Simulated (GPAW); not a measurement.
# Near-edge structure at the N K edge of N on a P site in P, part 2 of 3

What would an atomic-resolution core-loss or X-ray measurement see at and around this defect? System: N on a P site in P.

GPAW 26.7.0; X-ray absorption from dipole matrix elements to empty bands, plane-wave PAW PBE.

So far. Step 3 (Ground state of the crystal): The mesh shows a gap of 0.64 eV. The excited electron is kept all the same, which keeps the cell neutral.

**5. Spectrum with XCH, N atom 1**

The holes are 7.0 Å apart. In GPAW the data set carries the hole's charge, so charge=0 means a charged cell and charge=-1 a neutral one. The excited electron is kept in the cell, where it fills the lowest empty states and screens the hole. After the field has converged, empty bands are computed with the density fixed and the dipole matrix elements are summed.

The absorber has 2 P at 1.80 Å and 1 P at 1.82 Å (distorted pyramidal; the defect atom itself).

Contents of xas.py:

```python
import numpy as np
from ase import Atoms
from ase.parallel import parprint, paropen
from gpaw import GPAW, PW, FermiDirac, Mixer, MixerDif, setup_paths
from gpaw.test import gen
setup_paths.insert(0, '.')
gen('N', name='fch1s', xcname='PBE', corehole=(1, 0, 1), write_xml=True)
from gpaw.mpi import world
world.barrier()

atoms = Atoms('NP15',
    cell=[[-1.6582, 5.242, -4.3793],
     [1.6582, -5.242, -4.3793],
     [-4.9746, -5.242, 0]],
    scaled_positions=[[0.7430585, 0.899731, 0.7195079],
     [0.24188, 0.3348887, 0.6983238],
     [0.9816669, 0.5844651, 0.1910036],
     [0.491628, 0.0765358, 0.2027961],
     [0.7108443, 0.3617732, 0.5513489],
     [0.2297347, 0.8621669, 0.5524773],
     [0.9603121, 0.1157685, 0.0516473],
     [0.4717086, 0.6209674, 0.0397334],
     [0.5288018, 0.9156391, 0.7943155],
     [0.006474, 0.4107291, 0.7996695],
     [0.7592511, 0.656197, 0.3039935],
     [0.2594907, 0.1580272, 0.2961979],
     [0.5440402, 0.3777028, 0.9498648],
     [0.9961325, 0.8860951, 0.916589],
     [0.7831238, 0.0981065, 0.4860842],
     [0.2890513, 0.6295814, 0.4397967]],
    pbc=True)
atoms.calc = calc = GPAW(legacy_gpaw=True, mode=PW(450), xc='PBE', setups={0: 'fch1s'},
    kpts={'size': (3, 3, 3), 'gamma': True}, occupations=FermiDirac(0.04),
    charge=-1, mixer=Mixer(0.1, 5, 50), maxiter=150,
    convergence={'density': 0.0001}, txt='scf.txt')
energy = atoms.get_potential_energy() + calc.get_reference_energy()
ef = calc.get_fermi_level()
out = dict(energy=energy, fermi=ef, forces=atoms.get_forces().tolist())
parprint(f'all-electron energy {energy:.4f} eV, Fermi level {ef:.4f} eV')
ev = np.array([[calc.get_eigenvalues(k, s) for k in range(len(calc.get_ibz_k_points()))] for s in range(calc.get_number_of_spins())])
out['homo'], out['lumo'], out['counts'] = ev[ev < ef].max(), ev[ev > ef].min(), sorted(set((ev < ef).sum((0, 2)).tolist()))
out['filled'] = (ev[:, 0] < ef).sum(1).tolist()

from ase.units import Ha
from gpaw.xas import dipole_matrix_elements
nb = int(calc.get_number_of_electrons() / 2) + 143
top, nb = nb, nb + 8 + nb // 12
nscf = calc.fixed_density(kpts={'size': (3, 3, 3), 'gamma': True}, nbands=nb,
    convergence={'bands': top, 'eigenstates': 1e-5}, maxiter=60, txt='nscf.txt')
cell = atoms.cell.array
ops = [cell.T @ U.T @ np.linalg.inv(cell.T) for U in nscf.wfs.kd.symmetry.op_scc]
filled = [40]  # bands filled in the ground state, by spin
E = np.arange(-6, 28, 0.1)
fwhm = np.interp(E, [4, 25], [0.9, 3.5])
Y, X, zero, highest = 0, 0, 1e9, 1e9
for spin in range(nscf.get_number_of_spins()):
    wfs = nscf.wfs
    A = dipole_matrix_elements(wfs.setups[0])
    eps = np.zeros((wfs.kd.nibzkpts, nb))
    d = np.zeros((3, A.shape[1], wfs.kd.nibzkpts, nb), complex)
    for kpt in wfs.kpt_u:
        if kpt.s == spin and 0 in kpt.P_ani:
            eps[kpt.k] = kpt.eps_n * Ha
            d[:, :, kpt.k] = (kpt.weight * wfs.nspins / 2) ** 0.5 * np.inner(A, kpt.P_ani[0])
    world.sum(eps)
    world.sum(d)
    T = np.einsum('amkn,bmkn->abkn', d, d.conj()).real
    T = sum(np.einsum('ai,ijkn,bj->abkn', R, T, R) for R in ops) / len(ops)
    empty = np.ones_like(eps, bool) & (np.arange(nb) >= filled[spin])
    zero, highest = min(zero, eps[empty].min()), min(highest, eps[:, top - 1].min())
    lines = [(eps, T, empty)] if spin == 0 else lines + [(eps, T, empty)]
for eps, T, empty in lines:
    f = np.einsum('aakn->akn', T).reshape(3, -1)
    x = eps.ravel() - zero
    w = np.interp(x, E, fwhm) / 2.35482
    g = np.exp(-0.5 * ((E[:, None] - x) / w) ** 2) / (w * (2 * np.pi) ** 0.5)
    Y = Y + (f * empty.ravel()) @ g.T
    X = X + (f * ~empty.ravel()) @ g.T
out.update(E=E.round(2).tolist(), xas=Y.tolist(), xes=X.tolist(), zero=zero, valid=highest - zero, nk=len(eps), nb=nb)
for i in range(0, len(E), 10):
    parprint(f'{E[i]:7.2f}', *(f'{v:10.3e}' for v in Y[:, i]))
import json
with paropen('out.json', 'w') as f:
    json.dump(out, f)
```

On the command line:

```bash
$ OMP_NUM_THREADS=1 mpirun -n 4 gpaw python xas.py
```

Numbers of over 12 decimals in the logs are rounded to 6 here.

The program printed:

```text
Input parameters:
  charge: -1
  convergence: {density: 0.0001}
  kpts: {gamma: True,
         size: (3, 3, 3)}
  maxiter: 150
  mixer: {backend: pulay,
          beta: 0.1,
          method: separate,
          nmaxold: 5,
          weight: 50}
  mode: {ecut: 450.000000,
         name: pw}
  occupations: {fixmagmom: False,
                name: fermi-dirac,
                width: 0.04}
  setups: {0: fch1s}
  xc: PBE

Initialize ...

[... PAW data sets ...]

Reference energy: -140605.167766  # eV

Spin-paired calculation

[... convergence settings ...]
Symmetries present (total): 1
  [... symmetry matrices ...]

27 k-points: 3 x 3 x 3 Monkhorst-Pack grid
14 k-points in the irreducible part of the Brillouin zone
       k-points in crystal coordinates                weights
   0:     0.00000000    0.00000000    0.00000000          1/27
   1:     0.00000000    0.00000000    0.33333333          2/27
   2:     0.00000000    0.33333333   -0.33333333          2/27
   3:     0.00000000    0.33333333    0.00000000          2/27
   4:     0.00000000    0.33333333    0.33333333          2/27
   5:     0.33333333   -0.33333333   -0.33333333          2/27
   6:     0.33333333   -0.33333333    0.00000000          2/27
   7:     0.33333333   -0.33333333    0.33333333          2/27
   8:     0.33333333    0.00000000   -0.33333333          2/27
   9:     0.33333333    0.00000000    0.00000000          2/27
          ...
  13:     0.33333333    0.33333333    0.33333333          2/27

Wave functions: Plane wave expansion
  Cutoff energy: 450.000 eV
  Number of coefficients (min, max): 6580, 6618
  Pulay-stress correction: 0.000000 eV/Ang^3 (de/decut=0.000000)
  Using FFTW library
  Wavefunction extrapolation:
    Improved wavefunction reuse through dual PAW basis

Occupation numbers: Fermi-Dirac:
  width: 0.0400  # eV

Eigensolver
   Davidson(niter=2)

Densities:
  Coarse grid: 35*35*36 grid
  Fine grid: 70*70*72 grid
  Total Charge: 0.000000

Density mixing:
  Method: separate
  Backend: pulay
  Linear mixing parameter: 0.1
  old densities: 5
  Width of damping distribution: 1.1
  Damping of long wavelength oscillations: 50

[... Hamiltonian set-up ...]
Number of atoms: 16
Number of atomic orbitals: 64
Number of bands in calculation: 53
Number of valence electrons: 81
Bands to converge: occupied

... initialized

Initializing position-dependent things.

Density initialized from atomic densities
Creating initial wave functions:
  53 bands from LCAO basis set

                    P
                   P  P
               P

           P P
              P        P
        P        PP P

               P

           PN
         P

Atomic positions and initial magnetic moments

Positions:
   0 N     -3.319470   -4.592938   -7.194268    ( 0.0000,  0.0000,  0.0000)
   1 P     -3.319655   -4.148165   -2.525843    ( 0.0000,  0.0000,  0.0000)
   2 P     -1.608807    1.080891   -6.858562    ( 0.0000,  0.0000,  0.0000)
   3 P     -1.697135    1.112856   -2.488160    ( 0.0000,  0.0000,  0.0000)
   4 P     -3.321570   -1.060340   -4.697314    ( 0.0000,  0.0000,  0.0000)
   5 P     -1.699655   -6.211296   -4.781765    ( 0.0000,  0.0000,  0.0000)
   6 P     -1.657347    4.156362   -4.712480    ( 0.0000,  0.0000,  0.0000)
[...]
13 P     -4.742128   -4.227943   -8.242839    ( 0.0000,  0.0000,  0.0000)
  14 P     -3.553970    1.042807   -3.859172    ( 0.0000,  0.0000,  0.0000)
  15 P     -1.623146   -4.090473   -4.022968    ( 0.0000,  0.0000,  0.0000)

Unit cell:
           periodic     x           y           z      points  spacing
  1. axis:    yes   -1.658200    5.242000   -4.379300    35     0.1851
  2. axis:    yes    1.658200   -5.242000   -4.379300    35     0.1851
  3. axis:    yes   -4.974600   -5.242000    0.000000    36     0.1757

  Lengths:   7.028973   7.028973   7.226701
  Angles:   67.755193 112.244807 102.923706

Effective grid spacing dv^(1/3) = 0.1904

iter:   1  -112.116343
iter:   2  -103.691831   -1.06  -0.88
iter:   3   -99.754620   -1.10  -0.99
iter:   4   -99.464589   -2.14  -1.12
iter:   5   -99.453928   -2.16  -1.26
iter:   6   -99.389057   -2.18  -1.62
iter:   7   -99.326192   -3.12  -2.05
iter:   8   -99.324674   -3.23  -2.29
iter:   9   -99.320169c  -3.79  -2.40
iter:  10   -99.319729c  -5.35  -2.75
iter:  11   -99.319598c  -4.68  -2.87
iter:  12   -99.319464c  -5.08  -3.08
iter:  13   -99.319455c  -5.35  -3.24
iter:  14   -99.319417c  -5.98  -3.46
iter:  15   -99.319413c  -6.46  -3.66
iter:  16   -99.319416c  -6.63  -3.88
iter:  17   -99.319412c  -7.05  -3.96
iter:  18   -99.319412c  -7.76c -4.22c

Converged after 18 iterations.

Dipole moment: (-3.067318, 14.022055, -6.489944) |e|*Ang

Energy contributions relative to reference atoms: (reference = -140605.167766)

Kinetic:        +88.799929
Potential:      -88.563138
External:        +0.000000
XC:             -99.094211
Entropy (-ST):   -0.031387
Local:           -0.446298
SIC:             +0.000000
--------------------------
Free energy:    -99.335106
Extrapolated:   -99.319412

Showing only first 2 kpts
 Kpt  Band  Eigenvalues  Occupancy
  0    38      4.88936    2.00000
  0    39      4.93173    2.00000
  0    40      6.49069    1.64394
  0    41      6.99414    0.00003

  1    38      4.83047    2.00000
  1    39      5.10261    2.00000
  1    40      6.52126    1.36505
[...]
Fermi level: 6.55188

No gap
No difference between direct/indirect transitions

Forces in eV/Ang:
  0 N    -0.02634    0.29284    0.84821
  1 P     0.00815   -0.01185   -0.03963
  2 P     0.19862    0.04058   -0.05605
  3 P    -0.22241    0.06325   -0.09275
  4 P    -0.22948    0.00120    0.29174
  5 P    -0.20158   -0.03098    0.03226
  6 P     0.22411    0.00788    0.28929
[...]
13 P    -1.57873    0.48196   -0.94113
 14 P     1.61933    0.56441   -0.93533
 15 P     0.06021    0.03618    0.03010
Scalar-relativistic atomic PBE calculation for N (Nitrogen, Z=7)
Core hole in 1s state (1s occupation: 1.0)
300 radial gridpoints.
|------------------------------------------------|
|------------------------------------------------|
[... the atom generator's iteration count ...]

Energy contributions:
-------------------------
Kinetic:      +38.893141
XC:            -4.740592
Potential:    -73.160590
-------------------------
Total:        -39.008042

state      eigenvalue         ekin         rmax
-----------------------------------------------
1s^1.0 :   -16.784323    23.680985        0.144
2s^2.0 :    -1.344151     3.188451        0.910
2p^3.0 :    -0.921356     2.945085        0.787
-----------------------------------------------
(units: Bohr and Hartree)

Generating PAW setup
Kinetic energy of the core from tauc = 23.696066
Cutoffs:
rc(s)=1.140
rc(p)=1.000
rc(d)=1.090
rc(vbar)=1.120
rc(comp)=1.090
rc(nct)=1.140

Kinetic energy of the core states: 23.680985
Charge: 1.0
Core electrons: 1.0
Valence electrons: 5.0
Pseudo-core charge: 0.003697
Shape function alpha=8.417
Pseudo-electron charge 4.916039
state    eigenvalue         norm
--------------------------------
2s(2) :    -1.344151     1.101188
*s    :    -0.344151
2p(3) :    -0.921356     0.903322
*p    :     0.078644
*d    :     0.000000
--------------------------------

Diagonalizing with gridspacing h=0.050

state   all-electron     PAW
-------------------------------
2s:      -1.344151    -1.345632
2p:      -0.921356    -0.925433
*d:                   -0.065555
*f:                   -0.013847
-------------------------------
all-electron energy -140704.4872 eV, Fermi level 6.5519 eV
[...]
25.00  6.555e-05  7.371e-05  6.339e-05
  26.00  6.164e-05  6.736e-05  5.750e-05
  27.00  5.558e-05  5.962e-05  5.338e-05
```

Wall time 3 min (4 MPI ranks of Arm Neoverse V2, shared host); peak memory 0.48 GiB.

The N K spectrum, N atom 1, excited-electron core hole (neutral cell) (energy from the bottom of the conduction band, which holds the excited electron; intensity scaled to a mean of 1 over the first 20 eV):

```
E (eV)  isotropic  ε ∥ x  ε ∥ y  ε ∥ z
  -2.0       0.00   0.00   0.00   0.00
  -1.5       0.00   0.00   0.00   0.00
  -1.0       0.00   0.00   0.00   0.01
  -0.5       0.07   0.03   0.07   0.10
   0.0       0.40   0.29   0.41   0.49
   0.5       1.12   1.32   1.01   1.01
   1.0       2.00   2.96   1.55   1.48
   1.5       2.42   3.82   1.59   1.84
   2.0       2.44   3.58   1.44   2.28
   2.5       1.96   2.30   1.54   2.03
   3.0       1.65   1.66   1.71   1.60
   3.5       1.54   1.76   1.43   1.42
   4.0       1.38   1.80   1.17   1.18
   4.5       0.94   1.14   0.96   0.73
   5.0       0.71   0.66   0.89   0.59
   5.5       0.83   0.82   0.85   0.80
   6.0       0.92   0.97   0.82   0.97
   6.5       0.85   0.92   0.77   0.85
   7.0       0.80   0.86   0.80   0.73
   7.5       0.82   0.81   0.94   0.70
   8.0       0.86   0.77   1.04   0.77
   8.5       0.89   0.79   1.00   0.88
   9.0       0.90   0.83   0.90   0.97
   9.5       0.87   0.82   0.81   0.98
  10.0       0.82   0.78   0.76   0.93
  10.5       0.79   0.75   0.75   0.87
  11.0       0.79   0.75   0.77   0.84
  11.5       0.80   0.79   0.78   0.83
  12.0       0.81   0.84   0.78   0.82
  12.5       0.82   0.88   0.78   0.81
  13.0       0.83   0.91   0.77   0.80
  13.5       0.82   0.93   0.74   0.79
  14.0       0.81   0.93   0.72   0.79
  14.5       0.80   0.90   0.71   0.80
  15.0       0.80   0.86   0.71   0.81
  15.5       0.79   0.83   0.72   0.81
  16.0       0.77   0.80   0.74   0.79
  16.5       0.76   0.78   0.76   0.75
  17.0       0.75   0.77   0.77   0.71
  17.5       0.73   0.75   0.77   0.68
  18.0       0.72   0.74   0.76   0.65
  18.5       0.70   0.73   0.73   0.64
  19.0       0.68   0.71   0.70   0.63
  19.5       0.67   0.69   0.67   0.64
  20.0       0.65   0.65   0.65   0.64
  20.5       0.63   0.61   0.63   0.64
  21.0       0.61   0.58   0.62   0.64
  21.5       0.60   0.55   0.62   0.63
  22.0       0.59   0.53   0.62   0.61
  22.5       0.58   0.51   0.62   0.59
  23.0       0.57   0.51   0.61   0.57
  23.5       0.55   0.50   0.60   0.55
```

Main maxima below 22 eV (height): 1.8 eV (2.49), 6.0 eV (0.92) and 8.8 eV (0.90). A K edge sees empty p states on the absorber.

The total-energy difference is 407.32 eV. One term is added: -7.82 eV, since the hole is spin-paired here and a spin-polarised one costs that much less in the free atom (computed apart). The photon energy is then 399.50 eV. The functional leaves an error of a few eV in such absolute values.

**6. Reference energy of the cell**

The absorbing element, whose data set is made anew, changes for the next run, so it gets a reference energy of its own.

Contents of scf.py:

```python
import numpy as np
from ase import Atoms
from ase.parallel import parprint, paropen
from gpaw import GPAW, PW, FermiDirac, Mixer, MixerDif, setup_paths
from gpaw.test import gen
setup_paths.insert(0, '.')
gen('P', name='nch1s', xcname='PBE', corehole=(1, 0, 0), write_xml=True)
from gpaw.mpi import world
world.barrier()

atoms = Atoms('NP15',
    cell=[[-1.6582, 5.242, -4.3793],
     [1.6582, -5.242, -4.3793],
     [-4.9746, -5.242, 0]],
    scaled_positions=[[0.7430585, 0.899731, 0.7195079],
     [0.24188, 0.3348887, 0.6983238],
     [0.9816669, 0.5844651, 0.1910036],
     [0.491628, 0.0765358, 0.2027961],
     [0.7108443, 0.3617732, 0.5513489],
     [0.2297347, 0.8621669, 0.5524773],
     [0.9603121, 0.1157685, 0.0516473],
     [0.4717086, 0.6209674, 0.0397334],
     [0.5288018, 0.9156391, 0.7943155],
     [0.006474, 0.4107291, 0.7996695],
     [0.7592511, 0.656197, 0.3039935],
     [0.2594907, 0.1580272, 0.2961979],
     [0.5440402, 0.3777028, 0.9498648],
     [0.9961325, 0.8860951, 0.916589],
     [0.7831238, 0.0981065, 0.4860842],
     [0.2890513, 0.6295814, 0.4397967]],
    pbc=True)
atoms.calc = calc = GPAW(legacy_gpaw=True, mode=PW(450), xc='PBE', setups={14: 'nch1s'},
    kpts={'size': (3, 3, 3), 'gamma': True}, occupations=FermiDirac(0.02),
    charge=0, mixer=Mixer(0.1, 5, 50), maxiter=150,
    convergence={'density': 0.0001}, txt='scf.txt')
energy = atoms.get_potential_energy() + calc.get_reference_energy()
ef = calc.get_fermi_level()
out = dict(energy=energy, fermi=ef, forces=atoms.get_forces().tolist())
parprint(f'all-electron energy {energy:.4f} eV, Fermi level {ef:.4f} eV')
ev = np.array([[calc.get_eigenvalues(k, s) for k in range(len(calc.get_ibz_k_points()))] for s in range(calc.get_number_of_spins())])
out['homo'], out['lumo'], out['counts'] = ev[ev < ef].max(), ev[ev > ef].min(), sorted(set((ev < ef).sum((0, 2)).tolist()))
out['filled'] = (ev[:, 0] < ef).sum(1).tolist()
import json
with paropen('out.json', 'w') as f:
    json.dump(out, f)
```

On the command line:

```bash
$ OMP_NUM_THREADS=1 mpirun -n 4 gpaw python scf.py
```

The program printed:

```text
Input parameters:
  convergence: {density: 0.0001}
  kpts: {gamma: True,
         size: (3, 3, 3)}
  maxiter: 150
  mixer: {backend: pulay,
          beta: 0.1,
          method: separate,
          nmaxold: 5,
          weight: 50}
  mode: {ecut: 450.000000,
         name: pw}
  occupations: {fixmagmom: False,
                name: fermi-dirac,
                width: 0.02}
  setups: {14: nch1s}
  xc: PBE

[...]
3s(2) :    -0.513310     1.123125
*s    :     0.486690
3p(3) :    -0.202354     1.007558
*p    :     0.797646
*d    :     0.000000
--------------------------------

Diagonalizing with gridspacing h=0.050

state   all-electron     PAW
-------------------------------
3s:      -0.513310    -0.513614
3p:      -0.202354    -0.202609
*d:                    0.037583
*f:                    0.071811
-------------------------------
all-electron energy -141111.8044 eV, Fermi level 6.3080 eV
[key lines of the parts left out:]
Converged after 19 iterations.
Dipole moment: (-2.949457, 13.876679, -6.514813) |e|*Ang
Free energy:    -86.377722
Fermi level: 6.30797
```

Elapsed: 42 s, on 4 MPI ranks; peak memory 0.3 GiB.

Reference energy: -141111.804 eV with the cores included.

(Continued in part 3 of 3.)

[Banner, clock and machine lines of the logs are left out without a mark of their own.]

[Logs are printed without paths, hosts, clocks, repeated set-up lines and the standing remarks that a program may print on its own settings, such as how far it seeks lower states.]

[Hosts, paths, dates, database ids (printed as entryN), source tags and the programs' standing remarks are cut or masked in the printed files.]

[Lists of maxima count a maximum above −3 eV only where it reaches 4 % of the highest in the window and stands out from its surroundings by 2 % of it (1.5 % where it reaches 55 %); shoulders and weaker maxima are passed over, and of the rest the first, up to two pre-edge ones and the few strongest are named.]
